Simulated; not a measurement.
# V_Mg (0) in a 72-atom cell of MgF2 (P4_2/mnm), part 2 of 2

One charge state (0) of a vacancy in MgF2 (P4_2/mnm), run in a cell of 72 host atoms with 1 Mg taken out.

Plane-wave PAW DFT, PBEsol; relaxation and single points of a defect supercell.

So far: The starting structure; Geometry, PBEsol.

## 3. Levels and charges at this geometry

Level of this step: plane-wave PAW DFT, PBEsol; single point of a neutral defect supercell on the structure relaxed with PBEsol; PAW set soft_1.

The relaxed structure is kept and the sampling changed to a 2×2×2 shifted mesh. This run also reports how far each state near the gap is spread, and the spin density at the nuclei.

The sampling is now a 2×2×2 shifted mesh.

The input, q0_M2.point/input.yaml:

```yaml
crystal:
  checkpoint: "../q0_M2.relax.run"
  host: checkpoint
basis:
  ecutwfc: 420
  xc_grid: 2
hamiltonian:
  xc: pbesol
  pseudopotentials: { kind: paw, paw: { folder: soft_1 }, xc_functional: pbe }
kpoints:
  mp_grid: { grid: [2, 2, 2], shift: [0.5, 0.5, 0.5] }
magnetization:
  spin_polarized: true
  initial_magnetization: 2
  spin_locking: { lock_magnetization: hard }
scf:
  occupations: { method: fermi_dirac, width: 0.01 }
  max_iter: 80
output:
  forces: true
  eigenvalues: true
  charged_corrections:
    epsilon: [2.03, 2.03, 2.06]
    static_epsilon: [5.73, 5.73, 4.84]
    defect_position: [0.5, 0.5, 0.666667]
  eigenstates: { localisation: true }
  populations: true
  efg: {}
  band_densities: [{ bands: [v1, v1] }, { bands: [c1, c1] }]
  write_density: true
  write_potential: true
  volumetric_format: npy
  elf: true
checkpoint:
  read: "../q0_M2.relax.run"
  write: "../q0_M2.point.run"
  compress: false
  write_wavefunctions: false
  write_every: 100000
```

On the command line:

```bash
> dft run input.yaml --threads 4 --pin off --max-ram 15073MiB --backend cpu --events-out ev --progress --plain --runs-dir out
```

Numbers of over 12 decimals in the logs are rounded to 6 here.

Log:

```text
[...]
crystal.checkpoint: the structure is that of <dir>, a `relax` run, at its step 5: its result, under pbesol at a charge of 0 e; 71 atoms read, 0 with a starting moment; crystal.structure_sha256 for this input is
[...]
Crystal: 71 atoms, lattice volume = 722.191 Å³
Basis set: ecut = 420 eV, 14081 PW (Γ), exchange–correlation on 128×128×120 points (8 copies of the dense FFT grid, shifted against one another)
Bands: 355, of which v1, the nominal top of the filled ones, is band 283 counted from 1 (282 counted from 0)
Symmetry: 1 space group operations
[...]
k-points: 4 of 8 (time reversal used)
[...]
Stability of the state it starts from, as read at its close in the collinear treatment: not read negative (Ritz values of 1 − χ₀K, real part plus size of imaginary part, from 1.0 to 1.1, by its mixing steps under no symmetry); [...]
Starting moments: Σ|m| = 2 μB on 71 of 71 sites; this step starts from the density that it was given
[...]
iter 1 solved again at ethr=4.93e-7 eV; its pass at ethr=3.10e-3 eV (dr2=2.79e-3 eV) is discarded
[...]
SCF iter  17: F=-82503.330380 eV  HF=-82503.330380 eV  |F-HF|=6.84e-10  |Δ(HF+E_count)|=   5.30e-9  Δρ=8.25e-7 (↑4.79e-7 ↓8.25e-7)  dr2=4.04e-9  dr2_m=1.14e-9  M=2.000 μB ∫|m|=2.111 μB  ethr=1.63e-11  ⟨swp⟩=6.4  Hψ=13273  notcnv=0
SCF 1 converged in 17 iterations: F = -82503.330380 eV  dr2 = 4.04e-9
[...]
SCF converged after 17 iterations
[...]
Magnetization: 2.0000 μB (284.0000 up, 282.0000 down)
Absolute magnetization: 2.1117 μB (∫|ρ↑−ρ↓|, with the PAW one-centre terms)
[...]
Per-site moments (μB) at R_I (Å): [(-8.11584593493056e-5, 0.793467), (-1.722554902560203e-5, 0.795976), (0.015350, 0.792416), [... 68 left out ...]
Free energy (F): -82503.330380 eV
[...]
Internal energy: -82503.326417 eV  (E = F + TS)
E sigma→0 (E₀):  -82503.328398 eV
Entropy (-TS):   -0.003963 eV (-0.056 meV/atom)
Fermi energy:    2.811307 (↑ 6.836837, ↓ 2.811307) eV
[...]
--- Forces (eV/Å), atoms counted from 1 ---
  atom   1  Mg    -0.00591490    -0.00597168    -0.01782450
  atom   2  Mg     0.00175009     0.00915007     0.00377225
  [... 10 atoms left out ...]
  atom  13  Mg     0.00072852     0.00649259     0.00576451
  [... 1 atom left out ...]
  atom  15  F     -0.00241468    -0.00782625    -0.00321454
  [... 12 atoms left out ...]
  atom  28  F     -0.00113905    -0.00123914     0.00446374
  [... 5 atoms left out ...]
  atom  34  F      0.00466371     0.00463441    -0.00458558
  [... 13 atoms left out ...]
  atom  48  F     -0.00473069    -0.00696803     0.00135257
  [... 5 atoms left out ...]
  atom  54  F      0.00109040     0.00425189    -0.00702845
  [... 1 atom left out ...]
  atom  56  Mg    -0.00964296    -0.01226679     0.00914083
  [... 5 atoms left out ...]
  atom  62  Mg     0.01044554     0.01365922    -0.01158804
  [... 4 atoms left out ...]
  atom  67  Mg     0.01113387     0.01049924    -0.00045096
  [... 2 atoms left out ...]
  atom  70  F      0.00583184     0.00455420     0.00233020
  [... 1 atom left out ...]
  max |Σ_I F_I| component: 3.80e-6 eV/Å
--- PAW observables at the nuclei: V_zz in 10²¹ V/m², potentials from the cell's mean, atoms counted from 1 ---
  [... 24 lines on atoms farther from the defect left out ...]
  atom  13  Mg V_zz =    +0.812956   η = 0.3346   by run symmetry: allowed
            electrostatic potential = -1101.176899 V   contact ρ = 7790.965473 e/Å³   contact ρ_s (e/Å³): all electrons -0.027784, valence -0.027455
  [... 2 lines on atoms farther from the defect left out ...]
  atom  15  F  V_zz =   +13.915730   η = 0.1765   by run symmetry: allowed
[...]
atom  28  F  V_zz =    -2.399207   η = 0.3811   by run symmetry: allowed
[...]
atom  34  F  V_zz =    -2.408002   η = 0.4430   by run symmetry: allowed
[...]
atom  48  F  V_zz =    -2.429302   η = 0.3208   by run symmetry: allowed
[...]
atom  54  F  V_zz =    -2.390935   η = 0.4864   by run symmetry: allowed
[...]
atom  56  Mg V_zz =    +0.620330   η = 0.3809   by run symmetry: allowed
[...]
atom  62  Mg V_zz =    +0.620210   η = 0.3797   by run symmetry: allowed
[...]
atom  67  Mg V_zz =    +0.809117   η = 0.3116   by run symmetry: allowed
[...]
atom  70  F  V_zz =   +13.908181   η = 0.1764   by run symmetry: allowed
[...]
--- Band table (eV; the first three rows and the last of 8) ---
[...]
[... further k-points left out ...]
--- Löwdin populations: 71 sites ---
  site symbol       q [e]    m [muB]
     0     Mg      8.3437    -0.0002
     1     Mg      8.3437    -0.0001
  [... 10 atoms left out ...]
    12     Mg      8.3437    -0.0015
  [... 1 atom left out ...]
    14      F      7.5231     0.3230
  [... 12 atoms left out ...]
    27      F      7.5956     0.2452
  [... 5 atoms left out ...]
    33      F      7.5954     0.2455
  [... 13 atoms left out ...]
    47      F      7.5957     0.2450
  [... 5 atoms left out ...]
    53      F      7.5954     0.2456
  [... 1 atom left out ...]
    55     Mg      8.3415    -0.0019
  [... 5 atoms left out ...]
    61     Mg      8.3415    -0.0019
  [... 4 atoms left out ...]
    66     Mg      8.3437    -0.0015
  [... 2 atoms left out ...]
    69      F      7.5233     0.3228
  [... 1 atom left out ...]
  spilling = 0.004023 (of n_electrons = 566.000000)
--- Band densities, each state counted as filled ---
  window                                       electrons  max residual (eV)  cut levels
  bands: [v1, v1]                    1.000000 + 1.000000             1.1e-7           0
  bands: [c1, c1]                    1.000000 + 1.000000             2.3e-5           0
```

Run time: 4.1 min. Hardware: 4 threads of Arm Neoverse V2, shared host; peak memory 4.9 GiB; 16 min of CPU time.

Under PBEsol at a 2×2×2 shifted mesh the largest force component on this structure is 0.02 eV/Å.

States next to the filling edge at the first k-point, on the run's own zero (eigenstates.tsv). The participation number counts the atoms that a state is spread over, of 71; bands count from 0.

| spin | band | energy (eV) | occupation | participation | largest share on | share |
| --- | --- | --- | --- | --- | --- | --- |
| down | 276 | 2.603 | 1.00 | 9.8 | F34 | 0.15 |
| down | 277 | 2.666 | 1.00 | 8.5 | F54 | 0.17 |
| down | 278 | 2.692 | 1.00 | 12.6 | F28 | 0.14 |
| down | 279 | 2.693 | 1.00 | 10.4 | F70 | 0.15 |
| down | 280 | 2.759 | 0.99 | 10.8 | F48 | 0.14 |
| down | 281 | 2.774 | 0.98 | 7.2 | F28 | 0.19 |
| down | 282 | 2.848 | 0.03 | 8.6 | F15 | 0.18 |
| down | 283 | 2.927 | 0.00 | 10.9 | F70 | 0.13 |
| down | 284 | 11.028 | 0.00 | 67.6 | F24 | 0.02 |
| down | 285 | 12.266 | 0.00 | 55.8 | F21 | 0.03 |
| down | 286 | 12.334 | 0.00 | 53.5 | F65 | 0.03 |
| up | 278 | 2.392 | 1.00 | 21.5 | F34 | 0.09 |
| up | 279 | 2.413 | 1.00 | 15.1 | F70 | 0.14 |
| up | 280 | 2.436 | 1.00 | 24.9 | F48 | 0.08 |
| up | 281 | 2.454 | 1.00 | 29.1 | F42 | 0.07 |
| up | 282 | 2.472 | 1.00 | 25.9 | F54 | 0.07 |
| up | 283 | 2.661 | 1.00 | 44.9 | F22 | 0.04 |
| up | 284 | 11.014 | 0.00 | 67.7 | F24 | 0.02 |
| up | 285 | 12.245 | 0.00 | 55.9 | F21 | 0.03 |
| up | 286 | 12.319 | 0.00 | 53.6 | F65 | 0.03 |
| up | 287 | 12.405 | 0.00 | 55.3 | F11 | 0.04 |
| up | 288 | 13.349 | 0.00 | 58.8 | F22 | 0.03 |

Under PBEsol at the first k-point of a 2×2×2 shifted mesh, the highest filled state is spin down, spread over 7 of 71 atoms, and the lowest empty one, 0.07 eV above it, is spin down, spread over 9 of 71 atoms.

Valence electrons by atom (Löwdin), nearest atoms first, with the excess over far atoms of the same element, which can also hold differences between inequivalent host sites (the log counts sites from 0):

| atom | distance from the centre (Å) | electrons | excess |
| --- | --- | --- | --- |
| F15 | 1.80 | 7.523 | -0.249 |
| F70 | 1.80 | 7.523 | -0.249 |
| F34 | 1.99 | 7.595 | -0.177 |
| F54 | 2.00 | 7.595 | -0.177 |
| F28 | 2.00 | 7.596 | -0.177 |
| F48 | 2.00 | 7.596 | -0.177 |
| Mg56 | 2.93 | 8.342 | -0.002 |
| Mg62 | 2.94 | 8.342 | -0.002 |

The largest moments in the atoms' spheres: F15 0.30, F70 0.30, F54 0.22, F34 0.22, F28 0.22, F48 0.22 μB.

Contact couplings A = (2/3) μ0 ge μB gN μN ρs / (2S h), for each element's most abundant magnetic isotope:

| atom | isotope | distance from the centre (Å) | contact spin density (e/Å³) | A (MHz) |
| --- | --- | --- | --- | --- |
| F34 | 19F | 1.99 | 0.0940 | 29.3 |
| F54 | 19F | 2.00 | 0.0936 | 29.2 |
| F48 | 19F | 2.00 | 0.0933 | 29.1 |
| F28 | 19F | 2.00 | 0.0931 | 29.0 |
| F15 | 19F | 1.80 | 0.0478 | 14.9 |
| F70 | 19F | 1.80 | 0.0478 | 14.9 |
| F17 | 19F | 4.41 | -0.00585 | -1.8 |
| F68 | 19F | 4.41 | -0.00583 | -1.8 |
| F23 | 19F | 4.54 | 0.00440 | 1.4 |
| F39 | 19F | 4.54 | 0.00428 | 1.3 |

Spin density in the ab plane at fractional z = 0.667, through the centre, with atoms of Mg and F within 0.45 Å of it.

Values in units of 1e-1 e/Å³, 13 rows by 16 columns, each cell a mean:
```
0.0 0.0 0.0 0.0 0.0 0.0 0.0 0.0 0.0 0.0 0.0 0.0 0.0 0.0 0.0 0.0
0.0 0.0 0.0 0.0 0.0 0.2 0.0 0.0 0.0 0.0 0.0 0.0 0.0 0.1 0.0 0.0
0.0 0.0 0.0 0.0 0.0 0.1 0.1 0.0 0.0 0.0 0.0 0.0 0.0 0.0 0.0 0.0
0.0 0.0 0.0 0.0 0.0 0.0 0.0 0.0 0.1 0.8 1.1 0.0 0.0 0.0 0.0 0.0
0.0 0.1 0.2 0.1 0.0 0.0 0.0 0.0 0.1 2.3 6.7 1.8 0.1 0.0 0.0 0.0
0.0 0.0 0.0 0.0 0.0 0.0 0.0 0.0 0.0 0.0 1.4 0.7 0.1 0.0 0.0 0.0
0.0 0.0 0.0 0.0 0.0 0.1 0.0 0.0 0.0 0.0 0.0 0.0 0.0 0.0 0.0 0.0
0.0 0.0 0.0 0.0 0.6 3.7 0.6 0.0 0.0 0.0 0.0 0.0 0.0 0.1 0.0 0.0
0.0 0.0 0.0 0.0 0.4 3.7 5.1 0.3 0.0 0.0 0.0 0.0 0.0 0.2 0.1 0.0
0.0 0.0 0.0 0.0 0.0 0.2 0.5 0.1 0.0 0.0 0.0 0.0 0.0 0.0 0.0 0.0
0.0 0.0 0.1 0.0 0.0 0.0 0.0 0.0 0.0 0.0 0.2 0.0 0.0 0.0 0.0 0.0
0.0 0.0 0.0 0.0 0.0 0.0 0.0 0.0 0.0 0.0 0.1 0.1 0.0 0.0 0.0 0.0
0.0 0.0 0.0 0.0 0.0 0.0 0.0 0.0 0.0 0.0 0.0 0.0 0.0 0.0 0.0 0.0
```
Columns run along a (9.0 Å), rows up along b (9.0 Å). Atoms in or near the plane, at fractional coordinates: Mg at (0.00, 0.00), F at (0.36, 0.36), F at (0.15, 0.15), Mg at (0.00, 0.50), F at (0.35, 0.85), F at (0.15, 0.65), Mg at (0.50, 0.00), F at (0.85, 0.35), F at (0.65, 0.15), F at (0.85, 0.85), F at (0.64, 0.64).

Electrostatic potential energy in the ab plane at fractional z = 0.667, through the centre, with atoms of Mg and F within 0.45 Å of it. With pseudopotentials it is smooth inside the atoms' cores, unlike the true potential.

Ten even steps from '_' (-43 eV) to '@' (13 eV), each cell a mean:
```
__..**%%@@@@@@@@@@%%**..____==%%@@@@@@@@@@@@%%==__
--**%%%%@@@@@@%%****##**--==##%%@@@@@@@@%%######==
%%%%%%@@@@@@@@==....++%%%%%%%%%%@@@@@@%%--..--##%%
@@@@@@@@@@@@%%--____==@@@@@@@@@@@@@@@@**..__::##@@
@@@@@@@@@@@@%%**----##@@@@@@@@@@@@@@@@%%--::==%%@@
@@@@@@@@%%%%%%%%%%%%@@@@@@@@@@@@@@%%%%%%%%##%%@@@@
@@@@%%++++##%%@@@@@@@@@@@@@@@@##**##%%%%@@@@@@@@@@
@@@@==....==@@@@@@@@@@@@@@@@##::..--%%@@@@@@@@@@@@
%%%%==__..==@@@@@@@@@@@@@@@@**..__::%%@@@@@@@@@@%%
**##**====%%@@@@@@@@@@@@@@@@%%==::++@@@@@@@@%%%%##
__--##%%@@@@@@@@@@@@@@@@@@@@@@@@%%@@@@@@@@@@%%++..
____++%%@@@@@@@@@@@@@@@@@@@@@@@@@@@@@@@@@@@@##--__
__..**%%@@@@@@@@@@@@@@@@@@@@@@@@@@@@@@@@@@@@%%==__
--**%%%%@@@@@@%%**++%%@@@@@@@@@@@@@@@@@@%%######==
%%%%%%@@@@@@@@**....==@@@@@@@@@@@@@@@@%%==..::##%%
@@@@@@@@@@@@@@++..__--%%@@@@@@@@@@@@@@##::__..**@@
@@@@@@@@@@@@%%##==--**@@@@@@@@@@@@@@@@%%==::--%%@@
@@@@@@@@@@%%%%%%%%%%@@@@@@@@@@@@@@@@%%%%%%##%%@@@@
@@@@%%++++##%%%%@@@@@@@@@@@@@@##****%%%%@@@@@@@@@@
@@@@++..__--%%@@@@@@@@@@@@@@%%--..::##@@@@@@@@@@@@
%%%%++..__--@@@@@@@@@@%%%%%%##::__..**@@@@@@@@@@%%
**####====##@@@@@@@@%%##**####++--==%%@@@@@@%%%%##
__--##%%@@@@@@@@@@%%##--__..++%%%%@@@@@@@@@@%%++..
____++%%@@@@@@@@@@%%**______--##%%@@@@@@@@@@##--__
```
Columns run along a (9.0 Å; values clipped at the 3rd and 97th percentile), rows up along b (9.0 Å). Atoms in or near the plane, at fractional coordinates: Mg at (0.00, 0.00), F at (0.36, 0.36), F at (0.15, 0.15), Mg at (0.00, 0.50), F at (0.35, 0.85), F at (0.15, 0.65), Mg at (0.50, 0.00), F at (0.85, 0.35), F at (0.65, 0.15), F at (0.85, 0.85), F at (0.64, 0.64).

ELF in the ab plane at fractional z = 0.667, through the centre, with atoms of Mg and F within 0.45 Å of it. It is the smooth field of the valence electrons, not physical close to the nuclei.

Values, 13 rows by 16 columns, each cell a mean:
```
0.24 0.08 0.02 0.04 0.34 0.59 0.37 0.21 0.24 0.08 0.02 0.03 0.28 0.52 0.32 0.21
0.03 0.02 0.02 0.15 0.71 0.66 0.76 0.35 0.03 0.02 0.02 0.14 0.69 0.69 0.76 0.35
0.02 0.08 0.15 0.12 0.52 0.74 0.73 0.31 0.01 0.04 0.08 0.11 0.57 0.73 0.75 0.35
0.16 0.63 0.73 0.56 0.15 0.21 0.16 0.03 0.12 0.50 0.66 0.48 0.15 0.27 0.21 0.04
0.25 0.77 0.64 0.76 0.29 0.01 0.01 0.01 0.31 0.77 0.64 0.72 0.23 0.02 0.02 0.02
0.20 0.34 0.64 0.51 0.10 0.01 0.01 0.01 0.14 0.62 0.71 0.49 0.09 0.02 0.03 0.16
0.23 0.13 0.05 0.03 0.06 0.22 0.20 0.05 0.01 0.04 0.09 0.04 0.06 0.16 0.09 0.26
0.12 0.03 0.02 0.05 0.45 0.73 0.78 0.43 0.01 0.01 0.01 0.06 0.50 0.74 0.66 0.23
0.03 0.02 0.02 0.08 0.60 0.70 0.72 0.52 0.02 0.01 0.01 0.11 0.66 0.67 0.74 0.53
0.04 0.29 0.48 0.31 0.21 0.48 0.42 0.14 0.03 0.24 0.42 0.25 0.26 0.59 0.57 0.21
0.20 0.74 0.68 0.74 0.31 0.03 0.02 0.01 0.18 0.72 0.70 0.73 0.28 0.05 0.04 0.02
0.13 0.60 0.74 0.73 0.27 0.02 0.03 0.04 0.13 0.63 0.72 0.75 0.30 0.02 0.03 0.04
0.24 0.15 0.29 0.22 0.04 0.03 0.04 0.26 0.24 0.17 0.36 0.28 0.05 0.02 0.04 0.26
```
Columns run along a (9.0 Å), rows up along b (9.0 Å). Atoms in or near the plane, at fractional coordinates: Mg at (0.00, 0.00), F at (0.36, 0.36), F at (0.15, 0.15), Mg at (0.00, 0.50), F at (0.35, 0.85), F at (0.15, 0.65), Mg at (0.50, 0.00), F at (0.85, 0.35), F at (0.65, 0.15), F at (0.85, 0.85), F at (0.64, 0.64).

## 4. Results

- charge: 0
- total moment: 2.00 μB, locked in the input
- energy gained in the first finished relaxation of this state as set up: 1.26 eV, from the randomly displaced start
- largest displacement from the ideal sites: 0.13 Å
- atoms nearest to the centre: F 1.80, F 1.80, F 1.99, F 2.00, F 2.00, F 2.00 Å
- highest filled state at the first k-point: spin down, spread over 7 of 71 atoms
- lowest empty state at the first k-point: 0.07 eV above it, spin down, spread over 9 of 71 atoms
- largest moment in an atom's sphere: 0.30 μB on F15; 1 other comes within a tenth of that
- largest contact hyperfine coupling: 29 MHz (19F, F34)

**Reading.** At charge 0 the cell relaxes by 1.26 eV from its start (a figure that depends in part on that start) in its first finished relaxation; after the last one (PBEsol) atoms stand up to 0.13 Å from the ideal sites; at the first k-point the highest filled state is spread over 7 of 71 atoms and the lowest empty one lies 0.07 eV above it. The energy fell by 1.257 eV from the randomly displaced start; against the sites as typed, F70 ends farthest off, by 0.13 Å, once the mean shift is taken out. Limits: the images are only 8.9 Å apart; PBEsol makes the gap too small and tends to spread out bound carriers.

[Logs are printed without paths, hosts, clocks, repeated set-up lines and the standing remarks that a program may print on its own settings, such as how far it seeks lower states.]

[Hosts, paths, dates, database ids (printed as entryN), source tags and the programs' standing remarks are cut or masked in the printed files.]

[A defect's name tells the site on which it was built; relaxed atoms can leave that site.]

[For some hosts the program warned that the k-mesh of the response run may be too coarse for force constants and the static dielectric constant; such warnings are not shown here.]
